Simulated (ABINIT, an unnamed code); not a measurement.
Planning a run of ABINIT 10.8.3 on In2S3 (R-3c). The input:

```
acell 3*1.0 Angstrom
rprim 
  3.280500000020 1.893997558088 5.856666666700
  -3.280500000020 1.893997558088 5.856666666700
  0.000000000000 -3.787995116177 5.856666666700
ntypat 2
znucl 49 16
natom 10
typat 1 1 1 1 2 2 2 2 2 2
xred 
  0.355000000000 0.355000000000 0.355000000000
  0.145000000000 0.145000000000 0.145000000000
  0.645000000000 0.645000000000 0.645000000000
  0.855000000000 0.855000000000 0.855000000000
  0.560000000000 0.940000000000 0.250000000000
  0.250000000000 0.560000000000 0.940000000000
  0.940000000000 0.250000000000 0.560000000000
  0.440000000000 0.060000000000 0.750000000000
  0.750000000000 0.440000000000 0.060000000000
  0.060000000000 0.750000000000 0.440000000000
pp_dirpath "pseudos"
pseudos "In.upf, S.upf"
ecut 31
ngkpt 2 2 2
nshiftk 1
shiftk 0 0 0
kptopt 1
chksymbreak 0
istwfk *1
occopt 1
irdwfk 1
optdriver 3
nband 240
ecuteps 4.4
inclvkb 2
awtr 1
symchi 1
indata_prefix "in"
outdata_prefix "out"
tmpdata_prefix "tmp"
```

```sh
OMP_NUM_THREADS=1 mpirun -n 4 abinit run.abi > log
```

How long will it take on 4 MPI ranks of Arm Neoverse V1, shared host, and how much memory?

It took 4.8 min; on shared hardware allow 2.4 min to 9.6 min. Peak host memory was 3.7 GiB.

[Paths, hosts, dates, memory and timing lines, banners, echoed tables and standing remarks are left out of the program output.]

[Logs are printed without paths, hosts, clocks, repeated set-up lines and the standing remarks that a program may print on its own settings, such as how far it seeks lower states.]

[Runs of the session that timed out or met a known fault of the program may be left out.]

[Hosts, paths, dates, database ids (printed as entryN), source tags and the programs' standing remarks are cut or masked in the printed files.]

[G0W0 gaps are taken among the corrected bands and points alone; a level outside them can change the order at an edge.]

[Where the unnamed code stands beside ABINIT at settings called matched, ABINIT's density can come from a denser mesh and the files from another edition; pairs whose starting gaps differed by over 0.03 eV were left out, so agreement reads better than it is.]
